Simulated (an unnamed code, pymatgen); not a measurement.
## TlAgTe: relaxed cells against the measured structure

The experiment: a structure determination of TlAgTe (doi:10.1016/0022-4596(80)90167-X, 1980; from the Crystallography Open Database) gives coordinates of symmetry Pnma and, in the standard setting, a = 8.7750 Å, b = 4.8670 Å, c = 7.7630 Å; the temperature isn't stated. Of 1 other database entry left by a screen for date, conditions and known doubts (one for each paper, copies merged, outliers from papers on other subjects dropped), 1 agrees within 0.3 % on the edges; its volume differs by -0.7 %. The paper may order the axes otherwise. The runs start from another database entry of the same phase, one of these (a = 8.7540 Å, b = 4.8540 Å, c = 7.7500 Å). The calculations give a static lattice, without the thermal and zero-point expansion that the measured cell holds, so a cell somewhat smaller than measured can be the better one. How near does each level of theory come, and at what cost?

Method: plane-wave DFT, scalar-relativistic, without spin-orbit coupling; levels PBEsol, LDA and PBEsol-D3(BJ), program as each step says, in the unnamed code.

Most raw output is cut from this account.

**1. The starting structure**

Symmetry: Pnma, No. 62, orthorhombic system. The conventional cell has a = 8.754 Å, b = 4.854 Å, c = 7.750 Å, α = 90.00°, β = 90.00°, γ = 90.00°. Nearest to Tl lie 4 Ag at 3.36 to 3.49 Å and 6 Te at 3.42 to 3.69 Å and 2 Tl at 3.64 Å. Nearest to Ag lie 4 Te at 2.78 to 3.05 Å. Te has 4 Ag at 2.78 to 3.05 Å and 6 Tl at 3.42 to 3.69 Å nearest. Farther neighbours and most contacts between anions are not listed.

**2. PBEsol, the base run**

The work starts with PBEsol at the base settings of this series. The cutoff is 420 eV.

The input, input.yaml:

```yaml
crystal:
  lattice:
    - [8.754, 0.0, 0.0]
    - [0.0, 4.854, 0.0]
    - [0.0, 0.0, 7.75]
  atoms:
    - { symbol: Tl, position: [0.4899, 0.25, 0.3254] }
    - { symbol: Tl, position: [0.0101, 0.75, 0.8254] }
    - { symbol: Tl, position: [0.9899, 0.25, 0.1746] }
    - { symbol: Tl, position: [0.5101, 0.75, 0.6746] }
    - { symbol: Ag, position: [0.1613, 0.25, 0.5794] }
    - { symbol: Ag, position: [0.3387, 0.75, 0.0794] }
    - { symbol: Ag, position: [0.6613, 0.25, 0.9206] }
    - { symbol: Ag, position: [0.8387, 0.75, 0.4206] }
    - { symbol: Te, position: [0.3141, 0.25, 0.8933] }
    - { symbol: Te, position: [0.1859, 0.75, 0.3933] }
    - { symbol: Te, position: [0.8141, 0.25, 0.6067] }
    - { symbol: Te, position: [0.6859, 0.75, 0.1067] }
kpoints:
  mp_grid: { grid: [4, 7, 5] }
scf:
  occupations: { method: fermi_dirac, width: 0.05 }
hamiltonian:
  xc: pbesol
  pseudopotentials: { kind: paw, paw: { folder: soft_1 }, xc_functional: pbe }
relax:
  f_tol: 0.01
  max_steps: 60
  cell: { stress_tol: 0.02 }
output:
  forces: true
  stress: true
```

Run with:

```sh
> dft run input.yaml --threads 4 --pin off --max-ram 8192MiB --backend cpu --events-out ev --progress --plain --runs-dir out
```

Run time: 2.1 min. Hardware: 4 threads of Arm Neoverse V1, shared host; peak memory 1.6 GiB; 8.1 min of CPU time.

The PAW files were generated with PBE; the program regenerates their frozen core and local potential for this functional.

Relaxation path:

```
step  energy less that of the first step (eV)  largest force component (eV/Å)  pressure (GPa)  volume (Å³)
   1                                   0.0000                          0.0863           -1.00       329.31
   2                                  -0.0411                          0.0605            0.22       320.75
   3                                  -0.0507                          0.0384            0.08       321.49
   4                                  -0.0576                          0.0103            0.02       321.86
   5                                  -0.0578                          0.0039           -0.01       322.01
   6                                  -0.0580                          0.0011            0.00       321.93
  7*                                  -0.0565                          0.0009            0.00       321.93
```

Relaxation steps marked * repeat the geometry before them on a plane-wave basis chosen anew for their cell, so energy and pressure can jump there.

Forces are held to the 8 operations that the run works with; a distortion that breaks them can't arise in this run.

```
conventional cell, symmetrised  before  after  change
                         a (Å)   8.754  8.581  -2.0 %
                         b (Å)   4.854  4.828  -0.5 %
                         c (Å)   7.750  7.770  +0.3 %
              volume (Å³/atom)   27.44  26.83  -2.2 %
```

The atoms that moved most (Å, as changes of fractional coordinates times the final cell):

| atom | dx | dy | dz | length |
| --- | --- | --- | --- | --- |
| Ag7 | 0.052 | 0.000 | -0.077 | 0.093 |
| Ag8 | -0.052 | 0.000 | -0.077 | 0.093 |
| Ag6 | -0.052 | 0.000 | 0.077 | 0.093 |
| Ag5 | 0.052 | 0.000 | 0.077 | 0.093 |
| Te10 | -0.044 | 0.000 | 0.074 | 0.086 |
| Te9 | 0.044 | 0.000 | 0.074 | 0.086 |
| Te12 | -0.044 | 0.000 | -0.074 | 0.086 |
| Te11 | 0.044 | 0.000 | -0.074 | 0.086 |

Final coordinates:

```xyz
12
Lattice="8.5814 0.0000 0.0000 0.0000 4.8281 0.0000 0.0000 0.0000 7.7700" Properties=species:S:1:pos:R:3 pbc="T T T"
Tl    4.1203    1.2070    2.5236
Tl    0.1704    3.6211    6.4086
Tl    8.4111    1.2070    1.3614
Tl    4.4611    3.6211    5.2464
Ag    1.4361    1.2070    4.5793
Ag    2.8546    3.6211    0.6943
Ag    5.7268    1.2070    7.0756
Ag    7.1453    3.6211    3.1907
Te    2.7390    1.2070    7.0152
Te    1.5517    3.6211    3.1302
Te    7.0297    1.2070    4.6397
Te    5.8425    3.6211    0.7548
```

Conventional cell: a = 8.5814 Å (-2.21 %), b = 4.8281 Å (-0.80 %), c = 7.7700 Å (+0.09 %); volume 26.827 Å³ an atom.

PBEsol: volume error -2.9 %.

**3. LDA**

LDA binds too strongly as a rule, so it should give a small cell.

input.yaml: that of step 2 with these lines changed.

```diff
@@ -23,3 +23,3 @@
 hamiltonian:
-  xc: pbesol
+  xc: lda
   pseudopotentials: { kind: paw, paw: { folder: soft_1 }, xc_functional: pbe }
```

It took 3.2 min on 4 threads; peak memory 1.5 GiB; 13 min of CPU time.

Conventional cell: a = 8.6161 Å (-1.81 %), b = 4.7520 Å (-2.36 %), c = 7.5625 Å (-2.58 %); volume 25.803 Å³ an atom.

LDA: volume error -6.6 %, against -2.9 % for PBEsol; the edges move by 2.67 % at most.

**4. PBEsol-D3(BJ)**

A dispersion term is added to PBEsol, to see how much it pulls the cell in.

input.yaml: that of step 3 with these lines changed.

```diff
@@ -23,4 +23,5 @@
 hamiltonian:
-  xc: lda
+  xc: pbesol
   pseudopotentials: { kind: paw, paw: { folder: soft_1 }, xc_functional: pbe }
+  dispersion: d3bj
 relax:
```

Elapsed: 2.7 min, on 4 threads; peak memory 1.6 GiB; 11 min of CPU time.

Conventional cell: a = 8.3204 Å (-5.18 %), b = 4.7665 Å (-2.06 %), c = 7.6816 Å (-1.05 %); volume 25.387 Å³ an atom.

PBEsol-D3(BJ): volume error -8.1 %, against -2.9 % for PBEsol; the edges move by 3.04 % at most.

**5. Side by side**

```
          run  Δa (%)  Δb (%)  Δc (%)  ΔV (%)  largest atom shift from the start (Å)  wall time
       PBEsol   -2.21   -0.80   +0.09    -2.9                                  0.093    2.1 min
          LDA   -1.81   -2.36   -2.58    -6.6                                  0.182    3.2 min
PBEsol-D3(BJ)   -5.18   -2.06   -1.05    -8.1                                  0.109    2.7 min
```

Shifts are changes of fractional coordinates times the final cell. The unnamed code times are on 4 threads of Arm Neoverse V1, shared host.

**6. Summary of results**

* measured volume: 27.628 Å³ an atom
* range over the levels shown, base settings: -8.1 to -2.9 %
* a, PBEsol: 8.5814 Å (measured 8.7750 Å)
* b, PBEsol: 4.8281 Å (measured 4.8670 Å)
* c, PBEsol: 7.7700 Å (measured 7.7630 Å)

**Reading.** Among the levels shown here at base settings, nearest the measured volume is PBEsol (-2.9 %) and furthest PBEsol-D3(BJ) (-8.1 %). Thermal and zero-point motion add to the measured volume, from a few tenths of a percent in stiff or open networks to a few percent in soft salts, soft metals and crystals of the lightest elements, and a static lattice lacks it, so the fair target lies somewhat below the measured value, by an amount that wasn't calculated. The other entries differ from the reference by up to 0.7 % in volume. The order among levels that lie close together is therefore not settled, and convergence was looked at for the base level at most. PBEsol adds 3.7 points of volume to LDA, and both lie below the measurement. Dispersion changes the volume by -5.2 points in PBEsol-D3(BJ). The error isn't isotropic: the best volume hides -2.2 % on a and +0.1 % on c. No denser mesh or higher cutoff was run at the base level, so convergence in that isn't shown. No run shown here has spin-orbit coupling, which can matter for elements this heavy. Among the unnamed-code levels shown, wall times run from 2.1 min (PBEsol) to 3.2 min (LDA); they depend on the number of relaxation steps and on a shared host as well as on the functional. The series held 2 more runs that this account leaves out, of which 1 used unsound settings on purpose. A further level at base settings is among them, so «nearest», «furthest» and the ranges hold for the levels shown alone.

[Logs are printed without paths, hosts, clocks, repeated set-up lines and the standing remarks that a program may print on its own settings, such as how far it seeks lower states.]

[Hosts, paths, dates, database ids (printed as entryN), source tags and the programs' standing remarks are cut or masked in the printed files.]

[Quantum ESPRESSO's closing line is left out.]
